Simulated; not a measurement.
# The substitutional impurity Ba_Zn in ZnO (P6_3mc) at charge +1

One charge state (+1) of a substitutional impurity in ZnO (P6_3mc), run in a cell of 72 host atoms with 1 Zn taken out and 1 Ba put in.

Program: an electronic-structure code. Level of theory: plane-wave PAW DFT, r2SCAN; relaxation and single points of a defect supercell at fixed charge in a uniform background. Results are calculated unless marked as measured.

### 1. Starting point

The cell holds 72 atoms: 35 Zn, 36 O and 1 Ba. Cell: a = 9.705 Å, b = 9.705 Å, c = 10.424 Å, α = 90.0°, β = 90.0°, γ = 120.0°. It derives from ZnO (space group P6_3mc). Nearest the centre at fractional (0.444, 0.556, 0.500): Ba38 at 0.00 Å, O11 at 1.97 Å, O43 at 1.97 Å, O35 at 1.97 Å, O40 at 1.98 Å, Zn9 at 3.21 Å, Zn41 at 3.21 Å, Zn13 at 3.21 Å. The cell carries charge +1.

As a file:

```xyz
72
Lattice="9.7047 0.0000 0.0000 -4.8523 8.4045 0.0000 0.0000 0.0000 10.4244" Properties=species:S:1:pos:R:3 pbc="T T T"
Zn    1.6174    0.9338    2.6083
Zn    0.0000    1.8677    0.0022
O     1.6174    0.9338    4.5862
O     0.0000    1.8677    1.9801
Zn    1.6174    0.9338    7.8205
Zn    0.0000    1.8677    5.2144
O     1.6174    0.9338    9.7984
O     0.0000    1.8677    7.1923
Zn    0.0000    3.7353    2.6083
Zn   -1.6174    4.6692    0.0022
O     0.0000    3.7353    4.5862
O    -1.6174    4.6692    1.9801
Zn    0.0000    3.7353    7.8205
Zn   -1.6174    4.6692    5.2144
O     0.0000    3.7353    9.7984
O    -1.6174    4.6692    7.1923
Zn   -1.6174    6.5368    2.6083
Zn   -3.2349    7.4707    0.0022
O    -1.6174    6.5368    4.5862
O    -3.2349    7.4707    1.9801
Zn   -1.6174    6.5368    7.8205
Zn   -3.2349    7.4707    5.2144
O    -1.6174    6.5368    9.7984
O    -3.2349    7.4707    7.1923
Zn    4.8523    0.9338    2.6083
Zn    3.2349    1.8677    0.0022
O     4.8523    0.9338    4.5862
O     3.2349    1.8677    1.9801
Zn    4.8523    0.9338    7.8205
Zn    3.2349    1.8677    5.2144
O     4.8523    0.9338    9.7984
O     3.2349    1.8677    7.1923
Zn    3.2349    3.7353    2.6083
Zn    1.6174    4.6692    0.0022
O     3.2349    3.7353    4.5862
O     1.6174    4.6692    1.9801
Zn    3.2349    3.7353    7.8205
Ba    1.6174    4.6692    5.2144
O     3.2349    3.7353    9.7984
O     1.6174    4.6692    7.1923
Zn    1.6174    6.5368    2.6083
Zn    0.0000    7.4707    0.0022
O     1.6174    6.5368    4.5862
O     0.0000    7.4707    1.9801
Zn    1.6174    6.5368    7.8205
Zn    0.0000    7.4707    5.2144
O     1.6174    6.5368    9.7984
O     0.0000    7.4707    7.1923
Zn    8.0872    0.9338    2.6083
Zn    6.4698    1.8677    0.0022
O     8.0872    0.9338    4.5862
O     6.4698    1.8677    1.9801
Zn    8.0872    0.9338    7.8205
Zn    6.4698    1.8677    5.2144
O     8.0872    0.9338    9.7984
O     6.4698    1.8677    7.1923
Zn    6.4698    3.7353    2.6083
Zn    4.8523    4.6692    0.0022
O     6.4698    3.7353    4.5862
O     4.8523    4.6692    1.9801
Zn    6.4698    3.7353    7.8205
Zn    4.8523    4.6692    5.2144
O     6.4698    3.7353    9.7984
O     4.8523    4.6692    7.1923
Zn    4.8523    6.5368    2.6083
Zn    3.2349    7.4707    0.0022
O     4.8523    6.5368    4.5862
O     3.2349    7.4707    1.9801
Zn    4.8523    6.5368    7.8205
Zn    3.2349    7.4707    5.2144
O     4.8523    6.5368    9.7984
O     3.2349    7.4707    7.1923
```

Screening for the image-charge correction: ε∞ = (5.30, 5.30, 5.34), ε0 = (10.07, 10.07, 10.93), from a response run on this crystal (DFPT, PBEsol) at that run's own cell.

The cell's shortest repeat is 9.7 Å.

The run is spin-polarised, with the moment locked to 1 μB.

### 2. Relaxation, r2SCAN

Random displacements of about 0.05 Å break the site symmetry at the start, so that the relaxation can reach a distorted minimum if there is one. Forces are taken at one point at (¼, ¼, ¼). The cell holds 1 electron fewer than the neutral one, with a uniform background that keeps it neutral on the whole. The electron count is odd, so at least one spin is unpaired; this run locks the moment at 1 μB.

qp1_M1.relax/input.yaml

```yaml
crystal:
  lattice:
    - [3.23489549, 0.0, 0.0]
    - [-1.61744775, 2.80150168, 0.0]
    - [0.0, 0.0, 5.2122085]
  atoms:
    - { symbol: Zn, position: [0.66666667, 0.33333333, 0.50041752] }
    - { symbol: Zn, position: [0.33333333, 0.66666667, 0.00041752] }
    - { symbol: O, position: [0.66666667, 0.33333333, 0.87989248] }
    - { symbol: O, position: [0.33333333, 0.66666667, 0.37989248] }
  supercell: [3, 3, 2]
  defects: [{ substitution: { at: 37, symbol: Ba } }]
total_charge: 1
basis:
  ecutwfc: 500
  xc_grid: 2
hamiltonian:
  xc: r2scan
  pseudopotentials: { kind: paw, paw: { folder: soft_1 } }
kpoints:
  mp_grid: { grid: [1, 1, 1], shift: [0.25, 0.25, 0.25] }
magnetization:
  spin_polarized: true
  initial_magnetization: 1
  spin_locking: { lock_magnetization: hard }
scf:
  occupations: { method: fixed }
  max_iter: 100
output:
  forces: true
  charged_corrections: { epsilon: [5.3, 5.3, 5.34], static_epsilon: [10.07, 10.07, 10.93] }
relax:
  f_tol: 0.02
  max_steps: 80
  random_displacement: { amplitude: 0.05, seed: 453 }
checkpoint:
  write: "../qp1_M1.relax.run"
  compress: false
  write_wavefunctions: true
  write_every: 100000
```

Started as:

```console
$ dft run input.yaml --threads 4 --pin off --max-ram 15073MiB --backend cpu --events-out ev --progress --plain --runs-dir out
```

Numbers of over 12 decimals in the logs are rounded to 6 here.

The program printed:

```text
[... repeated set-up lines and file paths are left out, and long positions are rounded to six places ...]
Warning: This run holds its total moment fixed (magnetization.spin_locking.lock_magnetization: hard) and mixes its density by anderson or broyden (scf.mixing.algorithm, typed or taken by auto). [...]
Engine: dft, aarch64-unknown-linux-gnu
Pseudopotentials: kind: paw
Pseudopotential: Zn, paw, valence charge 12, recommended cutoff 500 eV (meta_gga), soft_1/Zn.paw
Pseudopotential: O, paw, valence charge 6, recommended cutoff 500 eV (meta_gga), soft_1/O.paw
Pseudopotential: Ba, paw, valence charge 10, recommended cutoff 500 eV (meta_gga), soft_1/Ba.paw
Functional definition: r2SCAN
  parameter k0 = 0.174
  parameter k1 = 0.065
  parameter a1 = 4.9479
  exchange = r2scan_x(k0 = k0, k1 = k1, a1 = a1)
  correlation = r2scan_c
Crystal: 72 atoms, lattice volume = 850.248 Å³
Basis set: ecut = 500 eV, 21561 PW (Γ), exchange–correlation on 144×144×160 points (8 copies of the dense FFT grid, shifted against one another)
Bands: 395, of which v1, the nominal top of the filled ones, is band 323 counted from 1 (322 counted from 0)
Symmetry: 1 space group operations
k-points: 1
Non-local potential: Zn, projectors of the file, l = 0: 2, l = 1: 2, l = 2: 3, l = 3: 1
Non-local potential: O, projectors of the file, l = 0: 2, l = 1: 2, l = 2: 1
Non-local potential: Ba, projectors of the file, l = 0: 3, l = 1: 2, l = 2: 2, l = 3: 2
PAW form: soft (Blöchl's): semilocal exchange-correlation on the pseudo side does not see the compensation charge
PAW frozen core: Zn, regenerated for the run's functional (the file was generated under x = pbe(κ = 0.804, μ = 0.219515), c = pbe(β = 0.066725))
PAW frozen core: O, regenerated for the run's functional (the file was generated under x = pbe(κ = 0.804, μ = 0.219515), c = pbe(β = 0.066725))
PAW frozen core: Ba, regenerated for the run's functional (the file was generated under x = pbe(κ = 0.804, μ = 0.219515), c = pbe(β = 0.066725))
PAW one-centre angular grid: Zn, 590 points (default); XC on 160 Gauss nodes
PAW one-centre angular grid: O, 302 points (default); XC on 160 Gauss nodes
PAW one-centre angular grid: Ba, 302 points (default); XC on 160 Gauss nodes
Initial density: superposition of atomic densities (chi_scale 0.1, normalization cell, long waves kept (reshape's long-wave potential 0.16 eV rms))
Starting moments: Σ|m| = 1 μB on 72 of 72 sites
Initial wavefunctions: pseudopotential atomic-orbital guess
Functional: x = r2scan, c = r2scan; τ floored in thin density (d = 2e-4 eV/Å³)
SCF iter   1: F=—  HF=-142882.431232 eV  |F-HF|=—  |Δ(HF+E_count)|=         —  Δρ=6.53e-2 (↑6.37e-2 ↓6.53e-2)  dr2=9.34e1  dr2_τ=5.56e-1  dr2_m=5.10e-2  M=1.000 μB ∫|m|=1.067 μB  β_m=1.20  ethr=3.10e-3  ⟨swp⟩=5.0  Hψ=2870  notcnv=0  defer=140
preconditioner: auto → Resta (q_TF=auto, 2.606 Å⁻¹)  ε∞=5.8  [insulator: Δε(μ)=0.092 eV  Ē_g=14.737 eV  n_scr=242 (ndim 8)  ℏωp=32.3 eV  f_vac=0.000  ε∞_Penn≈5.8]
spin=Collinear: Resta preconditioning applied to the charge; magnetization (m = ρ↑ − ρ↓) channel mixes plain (no charge-response kernel on spin).
SCF iter   2: F=—  HF=-142862.919934 eV  |F-HF|=—  |Δ(HF+E_count)|=    1.95e1  Δρ=3.47e-2 (↑3.47e-2 ↓3.40e-2)  dr2=3.47e1  dr2_τ=9.54e-2  dr2_m=2.72e-3  M=1.000 μB ∫|m|=1.193 μB  β_m=1.20  ethr=3.10e-3  ⟨swp⟩=2.5  Hψ=1437  notcnv=0  defer=139  κ⁻¹=1.0e0(r=1)
SCF iter   3: F=—  HF=-142857.696494 eV  |F-HF|=—  |Δ(HF+E_count)|=    5.22e0  Δρ=1.43e-2 (↑9.76e-3 ↓1.43e-2)  dr2=4.51e0  dr2_τ=4.28e-2  dr2_m=1.97e-1  M=1.000 μB ∫|m|=1.330 μB  β_m=1.20  ethr=3.10e-3  ⟨swp⟩=2.0  Hψ=1446  notcnv=0  defer=136  κ⁻¹=5.2e-2(r=2)
SCF iter   4: F=—  HF=-142857.091431 eV  |F-HF|=—  |Δ(HF+E_count)|=   6.05e-1  Δρ=7.38e-3 (↑7.38e-3 ↓7.30e-3)  dr2=1.92e0  dr2_τ=1.45e-2  dr2_m=4.30e-3  M=1.000 μB ∫|m|=1.242 μB  β_m=1.20  ethr=6.99e-4  ⟨swp⟩=2.0  Hψ=1512  notcnv=0  defer=140  κ⁻¹=2.4e-2(r=3)
SCF iter   5: F=—  HF=-142857.174874 eV  |F-HF|=—  |Δ(HF+E_count)|=   8.34e-2  Δρ=4.30e-3 (↑4.30e-3 ↓4.04e-3)  dr2=3.73e-1  dr2_τ=4.50e-3  dr2_m=4.29e-3  M=1.000 μB ∫|m|=1.185 μB  β_m=1.20  ethr=2.97e-4  ⟨swp⟩=2.5  Hψ=1309  notcnv=0  defer=140  κ⁻¹=4.1e-3(r=4)
SCF iter   6: F=—  HF=-142857.366669 eV  |F-HF|=—  |Δ(HF+E_count)|=   1.92e-1  Δρ=3.13e-3 (↑2.78e-3 ↓3.13e-3)  dr2=1.65e-1  dr2_τ=1.49e-3  dr2_m=2.26e-3  M=1.000 μB ∫|m|=1.169 μB  β_m=1.20  ethr=5.79e-5  ⟨swp⟩=2.0  Hψ=1510  notcnv=0  defer=141  κ⁻¹=9.8e-4(r=5)
SCF iter   7: F=—  HF=-142857.440736 eV  |F-HF|=—  |Δ(HF+E_count)|=   7.41e-2  Δρ=1.11e-3 (↑1.11e-3 ↓1.00e-3)  dr2=2.41e-2  dr2_τ=1.93e-4  dr2_m=3.97e-4  M=1.000 μB ∫|m|=1.156 μB  β_m=1.20  ethr=2.56e-5  ⟨swp⟩=3.0  Hψ=1311  notcnv=0  defer=141  κ⁻¹=2.6e-4(r=6)
SCF iter   8: F=—  HF=-142857.428379 eV  |F-HF|=—  |Δ(HF+E_count)|=   1.24e-2  Δρ=6.11e-4 (↑5.24e-4 ↓6.11e-4)  dr2=7.13e-3  dr2_τ=6.77e-5  dr2_m=6.83e-5  M=1.000 μB ∫|m|=1.161 μB  β_m=1.20  ethr=3.74e-6  ⟨swp⟩=2.0  Hψ=1306  notcnv=0  defer=141  κ⁻¹=4.4e-5(r=7)
SCF iter   9: F=—  HF=-142857.429096 eV  |F-HF|=—  |Δ(HF+E_count)|=   7.17e-4  Δρ=3.58e-4 (↑2.98e-4 ↓3.58e-4)  dr2=1.69e-3  dr2_τ=2.39e-5  dr2_m=9.95e-5  M=1.000 μB ∫|m|=1.160 μB  β_m=1.20  ethr=1.11e-6  ⟨swp⟩=2.0  Hψ=1307  notcnv=0  defer=141  κ⁻¹=1.1e-5(r=8)
SCF iter  10: F=—  HF=-142857.431769 eV  |F-HF|=—  |Δ(HF+E_count)|=   2.67e-3  Δρ=2.07e-4 (↑1.96e-4 ↓2.07e-4)  dr2=6.00e-4  dr2_τ=5.42e-6  dr2_m=4.66e-6  M=1.000 μB ∫|m|=1.156 μB  β_m=1.20  ethr=2.62e-7  ⟨swp⟩=2.0  Hψ=1304  notcnv=0  defer=141  κ⁻¹=6.2e-6(r=8)
SCF iter  11: F=—  HF=-142857.432804 eV  |F-HF|=—  |Δ(HF+E_count)|=   1.03e-3  Δρ=1.16e-4 (↑1.16e-4 ↓1.11e-4)  dr2=2.52e-4  dr2_τ=1.68e-6  dr2_m=1.45e-6  M=1.000 μB ∫|m|=1.155 μB  β_m=1.20  ethr=9.31e-8  ⟨swp⟩=2.0  Hψ=1266  notcnv=0  defer=141  κ⁻¹=1.8e-5(r=8)
SCF iter  12: F=—  HF=-142857.432978 eV  |F-HF|=—  |Δ(HF+E_count)|=   1.73e-4  Δρ=6.12e-5 (↑5.82e-5 ↓6.12e-5)  dr2=8.67e-5  dr2_τ=7.19e-7  dr2_m=6.54e-7  M=1.000 μB ∫|m|=1.154 μB  β_m=1.20  ethr=3.91e-8  ⟨swp⟩=2.0  Hψ=1021  notcnv=0  defer=141  κ⁻¹=3.2e-5(r=8)
SCF iter  13: F=—  HF=-142857.433017 eV  |F-HF|=—  |Δ(HF+E_count)|=   3.96e-5  Δρ=2.98e-5 (↑2.35e-5 ↓2.98e-5)  dr2=1.45e-5  dr2_τ=2.42e-7  dr2_m=4.49e-7  M=1.000 μB ∫|m|=1.154 μB  β_m=1.20  ethr=1.34e-8  ⟨swp⟩=2.0  Hψ=1303  notcnv=0  defer=141  κ⁻¹=3.4e-5(r=8)
SCF iter  14: F=-142857.433018 eV  HF=-142857.433017 eV  |F-HF|=1.46e-6  |Δ(HF+E_count)|=   1.99e-7  Δρ=1.46e-5 (↑1.46e-5 ↓1.35e-5)  dr2=3.82e-6  dr2_τ=4.81e-8  dr2_m=3.19e-8  M=1.000 μB ∫|m|=1.154 μB  ethr=1.55e-9  ⟨swp⟩=3.0  Hψ=2088  notcnv=0
SCF 1 converged in 14 iterations: F = -142857.433018 eV  dr2 = 3.82e-6
[...]
SCF iter   5: F=—  HF=-142864.782378 eV  |F-HF|=—  |Δ(HF+E_count)|=   5.71e-6  Δρ=3.05e-5 (↑2.33e-5 ↓3.05e-5)  dr2=2.15e-5  dr2_τ=2.83e-7  dr2_m=7.06e-7  M=1.000 μB ∫|m|=1.233 μB  β_m=1.20  ethr=2.35e-8  ⟨swp⟩=2.0  Hψ=1298  notcnv=0  defer=132  κ⁻¹=2.1e-3(r=4)
SCF iter   6: F=—  HF=-142864.783070 eV  |F-HF|=—  |Δ(HF+E_count)|=   6.92e-4  Δρ=1.51e-5 (↑1.22e-5 ↓1.51e-5)  dr2=8.52e-6  dr2_τ=5.52e-8  dr2_m=1.73e-7  M=1.000 μB ∫|m|=1.233 μB  β_m=1.20  ethr=3.34e-9  ⟨swp⟩=2.0  Hψ=1269  notcnv=0  defer=132  κ⁻¹=4.1e-4(r=5)
SCF iter   7: F=—  HF=-142864.783070 eV  |F-HF|=—  |Δ(HF+E_count)|=   6.73e-7  Δρ=8.59e-6 (↑8.37e-6 ↓8.59e-6)  dr2=3.71e-6  dr2_τ=1.93e-8  dr2_m=3.25e-8  M=1.000 μB ∫|m|=1.233 μB  β_m=1.20  ethr=1.32e-9  ⟨swp⟩=2.0  Hψ=660  notcnv=0  defer=132  κ⁻¹=1.8e-4(r=6)
SCF iter   8: F=—  HF=-142864.783070 eV  |F-HF|=—  |Δ(HF+E_count)|=   1.07e-7  Δρ=3.87e-6 (↑3.84e-6 ↓3.87e-6)  dr2=5.43e-7  dr2_τ=4.11e-9  dr2_m=1.03e-8  M=1.000 μB ∫|m|=1.233 μB  β_m=1.20  ethr=5.76e-10  ⟨swp⟩=2.0  Hψ=1303  notcnv=0  defer=132  κ⁻¹=4.6e-5(r=7)
SCF iter   9: F=—  HF=-142864.783070 eV  |F-HF|=—  |Δ(HF+E_count)|=   1.69e-8  Δρ=2.73e-6 (↑2.26e-6 ↓2.73e-6)  dr2=1.70e-7  dr2_τ=1.36e-9  dr2_m=2.74e-9  M=1.000 μB ∫|m|=1.233 μB  β_m=1.20  ethr=8.42e-11  ⟨swp⟩=2.0  Hψ=1302  notcnv=0  defer=132  κ⁻¹=6.5e-6(r=8)
SCF iter  10: F=-142864.783070 eV  HF=-142864.783070 eV  |F-HF|=1.01e-8  |Δ(HF+E_count)|=   6.09e-8  Δρ=1.30e-6 (↑1.30e-6 ↓1.30e-6)  dr2=4.67e-8  dr2_τ=3.54e-10  dr2_m=1.67e-10  M=1.000 μB ∫|m|=1.233 μB  ethr=1.55e-11  ⟨swp⟩=3.0  Hψ=2014  notcnv=0
SCF 7 converged in 10 iterations: F = -142864.783070 eV  dr2 = 4.67e-8
relax step   7: F+E_penalty+E_count = -142864.78307037 eV  Δ(F+E_penalty+E_count) = -9.192e-4 eV  max|allowed force component| = 1.251e-2 eV/Å  Δτ_max = 0.0104 Å  (10 SCF iters, accepted)
NSCF: frozen V_eff on 1 k-points
the band table was solved once a step of the walk had ended and its energy, with any forces and stress, was formed, with the checks that follow a solve (3081 applications of the Hamiltonian). They found nothing against the state; [...]
iter 1 solved again at ethr=7.27e-12 eV; its pass at ethr=3.10e-3 eV (dr2=4.69e-8 eV) is discarded
SCF iter   1: F=—  HF=-142864.783070 eV  |F-HF|=—  |Δ(HF+E_count)|=         —  Δρ=1.30e-6 (↑1.30e-6 ↓1.30e-6)  dr2=4.67e-8  dr2_τ=3.55e-10  dr2_m=1.66e-10  M=1.000 μB ∫|m|=1.233 μB  β_m=1.20  ethr=7.27e-12  ⟨swp⟩=1.0  Hψ=2198  notcnv=0
SCF iter   2: F=-142864.783070 eV  HF=-142864.783070 eV  |F-HF|=3.81e-9  |Δ(HF+E_count)|=   1.28e-8  Δρ=9.55e-7 (↑9.53e-7 ↓9.55e-7)  dr2=2.87e-8  dr2_τ=1.70e-10  dr2_m=1.00e-11  M=1.000 μB ∫|m|=1.233 μB  ethr=7.24e-12  ⟨swp⟩=2.0  Hψ=1443  notcnv=0
SCF 8 converged in 2 iterations: F = -142864.783070 eV  dr2 = 2.87e-8
NSCF: frozen V_eff on 1 k-points
the band table was solved once a step of the walk had ended and its energy, with any forces and stress, was formed, with the checks that follow a solve (2253 applications of the Hamiltonian). They found nothing against the state; [...]
SCF converged after 2 iterations
Stability not checked: this state was not tested for a lower state beside it, because the mixer in use, unlike msr1, does not test its closes by its own steps (another_mixer; see scf.mixing.algorithm and scf.lower_state_search)
Magnetization: 1.0000 μB (323.0000 up, 322.0000 down)
Absolute magnetization: 1.2366 μB (∫|ρ↑−ρ↓|, with the PAW one-centre terms)
Spin contamination: 0.0009 ħ² per cell (⟨S²⟩ above its minimum at these occupations)
Per-site moments (μB) at R_I (Å): [(0.0077895, 0.806122), (0.00631456, 0.806784), (0.017467, 0.811679), [... 69 left out ...]
Free energy (F): -142864.783070 eV
Harris-Foulkes:  -142864.783070 eV  (|F-HF|=3.81e-9)
Internal energy: -142864.783070 eV  (E = F + TS)
E sigma→0 (E₀):  -142864.783070 eV
Fermi energy:    6.996515 (↑ 6.986496, ↓ 6.996515) eV
--- Per-component energies (eV) ---
  E_band       = 965.439191
  E_kinetic    = 11359.976601
  E_local      = -78898.739116  (includes V_loc(G=0)·N_el)
  E_nonlocal   = 31057.810449
  E_hartree    = 29869.980088
  E_xc         = -5159.339966
  E_vxc        = -5574.500382  (∫ρ·V_xc dr)
  E_paw        = -78299.512008  (= ΣΔE_a)
  E_vpaw       = -17046.427199  (= ΣTr[D̂ρ^β])
  E_aug_tail   = 0.011478  (compensation charges beyond the density's cutoff)
  E_vtau       = 327.351695  (kinetic-family band-sum trace: ∫τ·v_τ [+ j·A + Jᵃ·Aᵃ] dr)
  E_ewald      = -52787.499544
  E_core_change = -7.471052  (= ΣΔE_core)
  E_smearing   = -0.000000  (= −TS)
  E_closure    = -0.000000  (closes the sum)
  E_deformation_potential = 14.678240  (in the stress; not in F)
  Σ components = -142864.783070   (vs F -142864.783070, Δ=0.00e0)
--- Forces (eV/Å), atoms counted from 1 ---
  atom   1  Zn    -0.00119631     0.00453677     0.00901534
  atom   2  Zn     0.00137173     0.00212042     0.00242628
  [... 6 atoms left out ...]
  atom   9  Zn     0.01043011     0.00249178     0.00288736
  [... 1 atom left out ...]
  atom  11  O     -0.00790999     0.00653574    -0.00205528
  [... 1 atom left out ...]
  atom  13  Zn     0.00094075    -0.00097474     0.00219533
  [... 19 atoms left out ...]
  atom  33  Zn    -0.00806540     0.00484396     0.00311153
  [... 1 atom left out ...]
  atom  35  O      0.00446515    -0.00567290    -0.00241949
  [... 2 atoms left out ...]
  atom  38  Ba    -0.00180831     0.00093224    -0.00024604
  [... 1 atom left out ...]
  atom  40  O      0.00109043     0.00437620    -0.00228405
  atom  41  Zn     0.00282160    -0.01053447     0.00257109
  [... 1 atom left out ...]
  atom  43  O     -0.00379687     0.00397870    -0.00114324
  [... 1 atom left out ...]
  atom  45  Zn     0.00166024    -0.00515655     0.00300701
  [... 27 atoms left out ...]
  max |Σ_I F_I| component: 7.11e-3 eV/Å
--- Charged-cell corrections in eV (Makov–Payne, q = +1.000 e, ε = [10.070, 10.070, 10.930]) ---
  F (periodic)     = -142864.783070  (uncorrected; the corrections below are reported, never added to it)
  E_corr1          = +0.209311  (monopole, q²α_M/2ε̄L, of the cell on which ε is isotropic)
  F Makov-Payne    = -142864.573759  (F + E_corr1; no measured alignment; for a localised charge, not one spread in a band: unchecked)
  no potential alignment in this run, which stands beside a crystal: run the host's input off dft write-host-input, and read the two finished runs by dft place-levels (neither reads a slab, a wire or a sheet, whose cell leaves a vacuum)
--- Band table (eV) ---
  k-point 0 ↑: bands = ["-18.4879", "-11.8697", "-11.7724", "-11.7218", [... 387 left out ...] "17.6473", "17.8062", "17.9105", "18.0053"]
  k-point 0 ↓: bands = ["-18.4834", "-11.8284", "-11.7270", "-11.6832", [... 387 left out ...] "17.6520", "17.8148", "17.9174", "18.0131"]
--- Relaxed structure (7 steps of the walk, 7 accepted, 0 SCFs on fresh bases) ---
  F+E_penalty+E_count = -142864.78307037 eV   max|allowed force component| = 1.251e-2 eV/Å
  atoms:
    - { symbol: Zn, position: [0.221421, 0.110944, 0.251386] }
    - { symbol: Zn, position: [0.107474, 0.216534, 0.000685] }
    [... 6 atoms left out ...]
    - { symbol: Zn, position: [0.215672, 0.442054, 0.238377] }
    [... 1 atom left out ...]
    - { symbol: O, position: [0.179468, 0.424646, 0.422745] }
    [... 1 atom left out ...]
    - { symbol: Zn, position: [0.213446, 0.440773, 0.766932] }
    [... 19 atoms left out ...]
    - { symbol: Zn, position: [0.559046, 0.441314, 0.238024] }
    [... 1 atom left out ...]
    - { symbol: O, position: [0.577998, 0.421855, 0.422223] }
    [... 2 atoms left out ...]
    - { symbol: Ba, position: [0.445321, 0.554867, 0.511780] }
    [... 1 atom left out ...]
    - { symbol: O, position: [0.444745, 0.556240, 0.749364] }
    - { symbol: Zn, position: [0.558481, 0.784904, 0.238560] }
    [... 1 atom left out ...]
    - { symbol: O, position: [0.576027, 0.821290, 0.422929] }
    [... 1 atom left out ...]
    - { symbol: Zn, position: [0.559802, 0.787330, 0.766955] }
    [... 27 atoms left out ...]
```

Elapsed: 8.4 min, on 4 threads of Arm Neoverse V2, shared host; peak memory 4.9 GiB.

Relaxation path:

```
step  energy less that of the first step (eV)  largest force component (eV/Å)
   1                                   0.0000                          8.1908
   2                                  -4.5567                          4.3657
   3                                  -6.9354                          1.2585
   4                                  -7.2845                          0.4756
   5                                  -7.3310                          0.2358
   6                                  -7.3491                          0.0398
   7                                  -7.3501                          0.0125
```

The atoms that moved most (Å, from the sites as typed, ahead of the random displacement, the mean shift of all atoms taken out):

```
atom      dx      dy      dz  length
 O40   0.004   0.000   0.616   0.616
 O35   0.332  -0.195  -0.188   0.428
 O43  -0.008   0.360  -0.181   0.403
 O11  -0.314  -0.172  -0.183   0.402
Zn37   0.068  -0.039   0.173   0.189
Zn45  -0.001   0.075   0.171   0.187
Zn13  -0.063  -0.036   0.171   0.186
 O47  -0.003   0.059   0.152   0.163
```

The largest force component ends at 0.0125 eV/Å, within the tolerance of 0.02 eV/Å. The energy fell by 7.35 eV, counted from the randomly displaced start.

Neighbours of Ba38 at the end:

```
atom  distance (Å)
 O11         2.420
 O35         2.420
 O43         2.423
 O40         2.477
Zn37         3.285
Zn62         3.287
Zn30         3.288
 Zn6         3.292
Zn70         3.296
Zn13         3.297
Zn45         3.300
Zn14         3.311
Zn46         3.311
 O36         3.315
```

[end of part 1 of 2]

[Logs are printed without paths, hosts, clocks, repeated set-up lines and the standing remarks that a program may print on its own settings, such as how far it seeks lower states.]

[Hosts, paths, dates, database ids (printed as entryN), source tags and the programs' standing remarks are cut or masked in the printed files.]

[A defect's name tells the site on which it was built; relaxed atoms can leave that site.]

[For some hosts the program warned that the k-mesh of the response run may be too coarse for force constants and the static dielectric constant; such warnings are not shown here.]
